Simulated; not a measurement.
# MgO (Fm-3m): Zn_Mg, q = +1, part 2 of 2

Wanted: the geometry of Zn_Mg at charge +1 in MgO (Fm-3m), and the states that it brings. We take a cell of 54 host atoms with 1 Mg taken out and 1 Zn put in.

Plane-wave PAW DFT, r2SCAN; relaxation and single points of a defect supercell at fixed charge in a uniform background.

So far: Set-up; Geometry, r2SCAN.

### 3. Levels and charges at this geometry

Level of this step: plane-wave PAW DFT, r2SCAN; single point of a charged defect supercell on the structure relaxed with r2SCAN; PAW set soft_1.

Defect states can disperse in a cell of this size, so the energy is taken again at a 2×2×2 shifted mesh, on the relaxed structure. This run also reports how far each state near the gap is spread, and the spin density at the nuclei.

The sampling is now a 2×2×2 shifted mesh.

The input, qp1_M1.point/input.yaml:

```yaml
crystal:
  checkpoint: "../qp1_M1.relax.run"
  host: checkpoint
total_charge: 1
basis:
  ecutwfc: 500
  xc_grid: 2
hamiltonian:
  xc: r2scan
  pseudopotentials: { kind: paw, paw: { folder: soft_1 } }
kpoints:
  mp_grid: { grid: [2, 2, 2], shift: [0.5, 0.5, 0.5] }
magnetization:
  spin_polarized: true
  initial_magnetization: 1
  spin_locking: { lock_magnetization: hard }
scf:
  occupations: { method: fermi_dirac, width: 0.01 }
  max_iter: 100
output:
  forces: true
  eigenvalues: true
  charged_corrections:
    epsilon: 3.24
    static_epsilon: 10.37
    defect_position: [0.666667, 0.666667, 0.333333]
  eigenstates: { localisation: true }
  populations: true
  efg: {}
  band_densities: [{ bands: [v1, v1] }, { bands: [c1, c1] }]
  write_density: true
  write_potential: true
  volumetric_format: npy
checkpoint:
  read: "../qp1_M1.relax.run"
  write: "../qp1_M1.point.run"
  compress: false
  write_wavefunctions: false
  write_every: 100000
```

Command:

```sh
$ dft run input.yaml --threads 4 --pin off --max-ram 7536MiB --backend cpu --events-out ev --progress --plain --runs-dir out
```

Numbers of over 12 decimals in the logs are rounded to 6 here.

The program printed:

```text
[...]
crystal.checkpoint: the structure is that of <dir>, a `relax` run, at its step 7: its result, under r2scan at a charge of 1 e; 54 atoms read, 0 with a starting moment; crystal.structure_sha256 for this input is
[...]
Crystal: 54 atoms, lattice volume = 502.776 Å³
Basis set: ecut = 500 eV, 12675 PW (Γ), exchange–correlation on 144×144×144 points (8 copies of the dense FFT grid, shifted against one another)
Bands: 271, of which v1, the nominal top of the filled ones, is band 217 counted from 1 (216 counted from 0)
Symmetry: 1 space group operations
[...]
k-points: 4 of 8 (time reversal used)
[...]
Stability of the state it starts from, as read at its close in the collinear treatment: not read, because the mixer in use, unlike msr1, does not test its closes by its own steps (another_mixer); its run was given moments
Starting moments: Σ|m| = 1 μB on 54 of 54 sites; this step starts from the density that it was given
[...]
SCF iter  13: F=-68858.939759 eV  HF=-68858.939759 eV  |F-HF|=3.67e-9  |Δ(HF+E_count)|=   8.63e-9  Δρ=9.27e-7 (↑8.51e-7 ↓9.27e-7)  dr2=7.07e-9  dr2_τ=1.77e-10  dr2_m=1.80e-10  M=1.000 μB ∫|m|=1.164 μB  ethr=5.51e-12  ⟨swp⟩=6.0  Hψ=10036  notcnv=0
SCF 1 converged in 13 iterations: F = -68858.939759 eV  dr2 = 7.07e-9
[...]
this state was not tested for a lower state beside it, because the mixer in use, unlike msr1, does not test its closes by its own steps (another_mixer; see scf.mixing.algorithm and scf.lower_state_search)
SCF converged after 13 iterations
Magnetization: 1.0000 μB (217.0000 up, 216.0000 down)
Absolute magnetization: 1.1641 μB (∫|ρ↑−ρ↓|, with the PAW one-centre terms)
[...]
Per-site moments (μB) at R_I (Å): [(0.000580206, 0.858501), (0.022852, 0.861424), (-0.000194593, 0.867780), [... 51 left out ...]
Free energy (F): -68858.939759 eV
[...]
Internal energy: -68858.936789 eV  (E = F + TS)
E sigma→0 (E₀):  -68858.938274 eV
Entropy (-TS):   -0.002970 eV (-0.055 meV/atom)
Fermi energy:    7.735048 (↑ 10.634815, ↓ 7.735043) eV
[...]
--- Forces (eV/Å), atoms counted from 1 ---
  atom   1  Mg     0.04103449    -0.02792194    -0.02925410
  atom   2  O      0.05111148    -0.02475196     0.00409160
  [... 6 atoms left out ...]
  atom   9  Mg     0.05398424     0.04588886     0.00100742
  [... 18 atoms left out ...]
  atom  28  O      0.04400750    -0.00450877    -0.01950106
  [... 3 atoms left out ...]
  atom  32  O      0.05964890    -0.00341534    -0.01438404
  [... 1 atom left out ...]
  atom  34  O     -0.10775662    -0.06340094    -0.04820037
  [... 9 atoms left out ...]
  atom  44  O      0.10985943     0.05520091     0.05418001
  atom  45  Mg     0.01839863    -0.02557281    -0.09549668
  atom  46  O     -0.05369234     0.00762856     0.00718688
  atom  47  Mg     0.00056220     0.00372649    -0.01787652
  [... 2 atoms left out ...]
  atom  50  O     -0.04744701     0.01624931     0.02032054
  atom  51  Zn    -0.00012799    -0.00150103     0.00195034
  [... 3 atoms left out ...]
  max |Σ_I F_I| component: 2.16e-2 eV/Å
--- PAW observables at the nuclei: V_zz in 10²¹ V/m², potentials from the cell's mean, atoms counted from 1 ---
  [... 16 lines on atoms farther from the defect left out ...]
  atom   9  Mg V_zz =    +0.265784   η = 0.8241   by run symmetry: allowed
            electrostatic potential = -1105.742794 V   contact ρ = 7811.451755 e/Å³   contact ρ_s (e/Å³): all electrons -0.021510, valence -0.021048
  [... 36 lines on atoms farther from the defect left out ...]
  atom  28  O  V_zz =    +6.494983   η = 0.0162   by run symmetry: allowed
[...]
atom  32  O  V_zz =    +6.116119   η = 0.0204   by run symmetry: allowed
[...]
atom  34  O  V_zz =    +3.312831   η = 0.0437   by run symmetry: allowed
[...]
atom  44  O  V_zz =    +3.320453   η = 0.0473   by run symmetry: allowed
[...]
atom  45  Mg V_zz =    +0.255448   η = 0.4973   by run symmetry: allowed
[...]
atom  46  O  V_zz =    +6.108000   η = 0.0182   by run symmetry: allowed
[...]
atom  47  Mg V_zz =    -0.224303   η = 0.4531   by run symmetry: allowed
[...]
atom  50  O  V_zz =    +6.492359   η = 0.0152   by run symmetry: allowed
[...]
atom  51  Zn V_zz =    -2.067167   η = 0.2158   by run symmetry: allowed
[...]
--- Charged-cell corrections in eV (Makov–Payne, q = +1.000 e, ε = 3.240 of the electrons, 10.370 with the ions) ---
[...]
E_corr1          = +0.807157  (monopole, q²α_M/2εL)
  F Makov-Payne    = n/a  (the rows are of the electrons' constant alone; dft place-levels tells what screens the charge)
[...]
--- Band table (eV; the first three rows and the last of 8) ---
[...]
[... further k-points left out ...]
--- Löwdin populations: 54 sites ---
  site symbol       q [e]    m [muB]
     0     Mg      8.4311    -0.0019
     1      O      7.4064     0.0248
  [... 6 atoms left out ...]
     8     Mg      8.4324    -0.0014
  [... 18 atoms left out ...]
    27      O      7.3167     0.1422
  [... 3 atoms left out ...]
    31      O      7.3238     0.1317
  [... 1 atom left out ...]
    33      O      7.3761     0.0528
  [... 9 atoms left out ...]
    43      O      7.3759     0.0530
    44     Mg      8.4319    -0.0014
    45      O      7.3239     0.1314
    46     Mg      8.4310    -0.0019
  [... 2 atoms left out ...]
    49      O      7.3167     0.1422
    50     Zn     10.4600     0.0663
  [... 3 atoms left out ...]
  spilling = 0.008384 (of n_electrons = 433.000000)
--- Band densities, each state counted as filled ---
  window                                       electrons  max residual (eV)  cut levels
  bands: [v1, v1]                    1.000000 + 1.000000             4.4e-5           1
  bands: [c1, c1]                    1.000000 + 1.000000             2.0e-4           0
```

It took 3.2 min on 4 threads of Intel Xeon Platinum 8259CL at 2.50GHz (Skylake/Cascade Lake), shared host; peak memory 3.9 GiB; 12 min of CPU time.

In the SCF lines HF is the Harris–Foulkes energy and dr2 the Hartree energy of the density residual, in eV; the loop may stop once dr2 is under the threshold and the program's other checks hold. Hψ counts applications of the Hamiltonian.

Under r2SCAN at a 2×2×2 shifted mesh the largest force component on this structure is 0.13 eV/Å, so it isn't at rest in these settings.

From eigenstates.tsv, first k-point; energies on the run's zero. The participation number counts the atoms that a state is spread over, of 54; bands count from 0.

```tsv
spin	band	energy (eV)	occupation	participation	largest share on	share
down	210	7.288	1.00	28.3	O24	0.06
down	211	7.373	1.00	28.3	O8	0.05
down	212	7.383	1.00	27.1	O30	0.05
down	213	7.622	1.00	17.8	O34	0.13
down	214	7.660	1.00	30.6	O50	0.05
down	215	7.722	0.78	24.0	O44	0.09
down	216	7.813	0.00	11.4	O28	0.14
down	217	13.660	0.00	43.7	Zn51	0.07
down	218	15.507	0.00	26.9	Zn51	0.14
down	219	16.125	0.00	35.8	Zn51	0.10
down	220	16.476	0.00	45.1	O34	0.04
up	211	7.289	1.00	22.5	O50	0.08
up	212	7.315	1.00	29.0	O8	0.05
up	213	7.383	1.00	26.1	O28	0.05
up	214	7.424	1.00	15.5	O44	0.14
up	215	7.641	1.00	27.3	O26	0.05
up	216	7.642	1.00	28.0	O36	0.05
up	217	13.621	0.00	41.6	Zn51	0.08
up	218	15.438	0.00	23.9	Zn51	0.15
up	219	16.080	0.00	37.7	Zn51	0.09
up	220	16.448	0.00	45.2	O50	0.04
up	221	16.454	0.00	45.3	O34	0.04
```

Valence electrons by atom (Löwdin), nearest atoms first, with the excess over far atoms of the same element, which can also hold differences between inequivalent host sites (the log counts sites from 0):

```tsv
atom	distance from the centre (Å)	electrons	excess
Zn51	0.01	10.460	-
O28	2.07	7.317	-0.091
O50	2.07	7.317	-0.091
O46	2.08	7.324	-0.084
O32	2.08	7.324	-0.084
O44	2.14	7.376	-0.032
O34	2.15	7.376	-0.032
Mg47	2.98	8.431	-0.002
```

The largest moments in the atoms' spheres: O28 0.12, O50 0.12, O32 0.11, O46 0.11, Zn51 0.11, O44 0.05 μB.

Contact couplings A = (2/3) μ0 ge μB gN μN ρs / (2S h), for each element's most abundant magnetic isotope:

```tsv
atom	isotope	distance from the centre (Å)	contact spin density (e/Å³)	A (MHz)
Zn51	67Zn	0.01	-1.30	-54.0
O28	17O	2.07	0.183	-16.4
O50	17O	2.07	0.182	-16.4
O32	17O	2.08	0.164	-14.7
O46	17O	2.08	0.163	-14.7
O44	17O	2.14	0.0259	-2.3
O34	17O	2.15	0.0259	-2.3
O24	17O	4.70	0.0237	-2.1
O42	17O	4.70	0.0237	-2.1
O12	17O	4.69	0.0206	-1.9
```

Spin density in the ac plane at fractional y = 0.667, through the centre, with atoms of Mg and Zn within 0.45 Å of it.

Ten even steps from '_' (0.00 e/Å³) to '@' (0.47 e/Å³), each cell a mean:
```
__________________________________________________
__________________________________________________
__________________________________________________
__________________________________________________
__________________________________________________
__________________________________________________
__________________________________________________
__________________________________________________
__________________________________________________
__________________________________________________
__________________________________________________
__________________________________________________
__________________________________________________
__________________________________________________
______________________________..::..______________
______________________________::@@##______________
________________________________--++..____________
__________________________________________________
__________________________________________________
__________________________________________________
__________________________________________________
__________________________________________________
__________________________________________________
__________________________________________________
```
Columns run along a (8.9 Å), rows up along c (8.9 Å). Atoms in or near the plane, at fractional coordinates: Mg at (0.00, 0.00), Mg at (0.00, 0.33), Mg at (0.00, 0.67), Mg at (0.33, 0.00), Mg at (0.33, 0.33), Mg at (0.33, 0.67), Mg at (0.67, 0.00), Zn at (0.67, 0.33), Mg at (0.66, 0.67).

Valence density in the ac plane at fractional y = 0.667, through the centre, with atoms of Mg and Zn within 0.45 Å of it. It is the smooth field of the valence electrons, not physical close to the nuclei.

Values in e/Å³, 13 rows by 16 columns, each cell a mean:
```
10  2  0  0  1  9  4  0  0  0  6  8  1  0  0  2
 0  0  0  0  0  0  0  0  0  0  0  0  0  0  0  0
 0  0  0  0  0  0  0  0  0  0  0  0  0  0  0  0
 5  0  0  0  4  9  1  0  0  2 10  2  0  0  0  7
16  2  0  0  2 16  5  0  0  1 12 11  0  0  0  6
 1  0  0  0  0  0  1  0  0  0  0  1  0  0  0  0
 0  0  0  0  0  0  0  0  0  0  0  0  0  0  0  0
 1  0  0  0  2  2  0  0  0  1  3  1  0  0  0  3
18  1  0  0  5 20  4  0  0  1 22 12  1  0  0 10
 4  1  0  0  0  3  2  0  0  0  2  3  1  0  0  0
 0  0  0  0  0  0  0  0  0  0  0  0  0  0  0  0
 0  0  0  0  1  0  0  0  0  0  1  0  0  0  0  1
12  1  0  0  5 16  2  0  0  1 15  6  0  0  0 11
```
Columns run along a (8.9 Å), rows up along c (8.9 Å). Atoms in or near the plane, at fractional coordinates: Mg at (0.00, 0.00), Mg at (0.00, 0.33), Mg at (0.00, 0.67), Mg at (0.33, 0.00), Mg at (0.33, 0.33), Mg at (0.33, 0.67), Mg at (0.67, 0.00), Zn at (0.67, 0.33), Mg at (0.66, 0.67).

Electrostatic potential energy in the ac plane at fractional y = 0.667, through the centre, with atoms of Mg and Zn within 0.45 Å of it. With pseudopotentials it is smooth inside the atoms' cores, unlike the true potential.

Ten even steps from '_' (-74 eV) to '@' (12 eV), each cell a mean:
```
__..**@@@@@@%%++____++%%@@@@@@**..__::##@@@@@@##--
++==##@@@@@@@@%%**==**%%@@@@@@@@##==++%%@@@@@@@@%%
@@%%@@@@@@@@@@@@@@%%%%@@@@@@@@@@@@%%%%@@@@@@@@@@@@
@@@@@@@@@@@@@@@@@@@@@@@@@@@@@@@@@@@@@@@@@@@@@@@@@@
@@@@@@@@@@@@@@@@@@@@@@@@@@@@@@@@@@@@@@@@@@@@@@@@@@
%%@@@@@@@@@@######@@@@@@@@@@%%####%%@@@@@@@@@@####
--##@@@@@@@@**::::**@@@@@@@@##--..==%%@@@@@@%%++..
__--%%@@@@@@**..__..##@@@@@@%%::____++@@@@@@%%++__
__..**@@@@@@%%++..__++%%@@@@@@**..__--%%@@@@@@%%--
++++##@@@@@@@@%%**++**%%@@@@@@@@##++++%%@@@@@@@@%%
@@%%@@@@@@@@@@@@@@%%%%@@@@@@@@@@@@@@%%@@@@@@@@@@@@
@@@@@@@@@@@@@@@@@@@@@@@@@@@@@@@@@@@@@@@@@@@@@@@@@@
@@@@@@@@@@@@@@@@@@@@@@@@@@@@@@@@@@@@@@@@@@@@@@@@@@
%%@@@@@@@@@@%%##%%@@@@@@@@@@##****%%@@@@@@@@@@####
--##@@@@@@@@**::::**@@@@@@@@**--::==##@@@@@@%%++..
__--%%@@@@@@**..__..##@@@@@@##--__..==%%@@@@%%++__
__..**@@@@@@%%==____++%%@@@@@@++::..--##@@@@@@%%--
++++##@@@@@@@@%%**==**%%@@@@@@%%**==++##@@@@@@@@%%
@@%%@@@@@@@@@@@@@@%%%%@@@@@@@@@@@@%%%%%%@@@@@@@@@@
@@@@@@@@@@@@@@@@@@@@@@@@@@@@@@@@@@@@@@@@@@@@@@@@@@
@@@@@@@@@@@@@@@@@@@@@@@@@@@@@@@@@@@@@@@@@@@@@@@@@@
%%@@@@@@@@@@%%####@@@@@@@@@@%%####%%@@@@@@@@@@####
--##@@@@@@@@**::::**@@@@@@@@##--::++%%@@@@@@%%++::
__--%%@@@@@@**..__..##@@@@@@%%::____++@@@@@@%%++__
```
Columns run along a (8.9 Å; values clipped at the 3rd and 97th percentile), rows up along c (8.9 Å). Atoms in or near the plane, at fractional coordinates: Mg at (0.00, 0.00), Mg at (0.00, 0.33), Mg at (0.00, 0.67), Mg at (0.33, 0.00), Mg at (0.33, 0.33), Mg at (0.33, 0.67), Mg at (0.67, 0.00), Zn at (0.67, 0.33), Mg at (0.66, 0.67).

From the caveats of place-levels on the r2SCAN run of this state at a 2×2×2 shifted mesh, each cut to its opening words:

- charge +1 (1 μB): it parts from the run at its places by a charge that spreads by about 1.7 Å along one vector (1.3 Å or more is wide), by its potential at epsilon 3.24, taken [...]
- charge +1 (1 μB): a band-filling correction moves a carrier to the host's band edge, which changes its energy by -0.151 eV
- charge +1 (1 μB): its alignment with the host at atomic sites is doubtful: the cell is too small to show whether the defect's potential has decayed: take a larger one
- charge +1 (1 μB): flagged: stability check not made

### 4. Outcome

```
charge                                                                 : +1
total moment                                                           : 1.00 μB, locked in the input
energy gained in the first finished relaxation of this state as set up : 0.83 eV, from the randomly displaced start
largest displacement from the ideal sites                              : 0.04 Å
neighbours of Zn51                                                     : O 2.07, O 2.07, O 2.08, O 2.08, O 2.14, O 2.14 Å
move of Zn51 off its site                                              : 0.00 Å
states at the filling edge                                             : filled in part
largest moment in an atom's sphere                                     : 0.12 μB on O28; 4 others come within a tenth of that
```

In words: At charge +1 the cell relaxes by 0.83 eV from its start (a figure that depends in part on that start) in its first finished relaxation; after the last one (r2SCAN) atoms stand up to 0.04 Å from the ideal sites. place-levels (r2SCAN) holds charge +1 at 1 μB, and puts (+1/0) at 0.00 eV (with band filling) above the valence top, with a gap of 5.68 eV. The energy fell by 0.829 eV from the randomly displaced start; against the sites as typed, O44 ends farthest off, by 0.04 Å, once the mean shift is taken out. Against a neutral run at the same places, place-levels reads the difference in charge as wide (1.69 Å where it is widest against the cell, wide from 1.26 Å); the carrier so read can be that of either run. Under r2SCAN at a 2×2×2 shifted mesh, some levels at the filling edge are filled in part, under a smearing of 0.01 eV. Under r2SCAN at a 2×2×2 shifted mesh, the place-levels run that reads this state adds a band-filling term of -0.15 eV, which it does where it finds carriers beyond a band edge of the host. Under r2SCAN the spin or a carrier reads as spread out; as far as it is, those hyperfine couplings shrink as the cell grows and aren't those of a centre alone. Limits: the images are only 8.9 Å apart; r2SCAN makes the gap too small and tends to spread out bound carriers; force components of up to 0.13 eV/Å remain in a run at the final settings.

[Logs are printed without paths, hosts, clocks, repeated set-up lines and the standing remarks that a program may print on its own settings, such as how far it seeks lower states.]

[Hosts, paths, dates, database ids (printed as entryN), source tags and the programs' standing remarks are cut or masked in the printed files.]

[A defect's name tells the site on which it was built; relaxed atoms can leave that site.]

[For some hosts the program warned that the k-mesh of the response run may be too coarse for force constants and the static dielectric constant; such warnings are not shown here.]
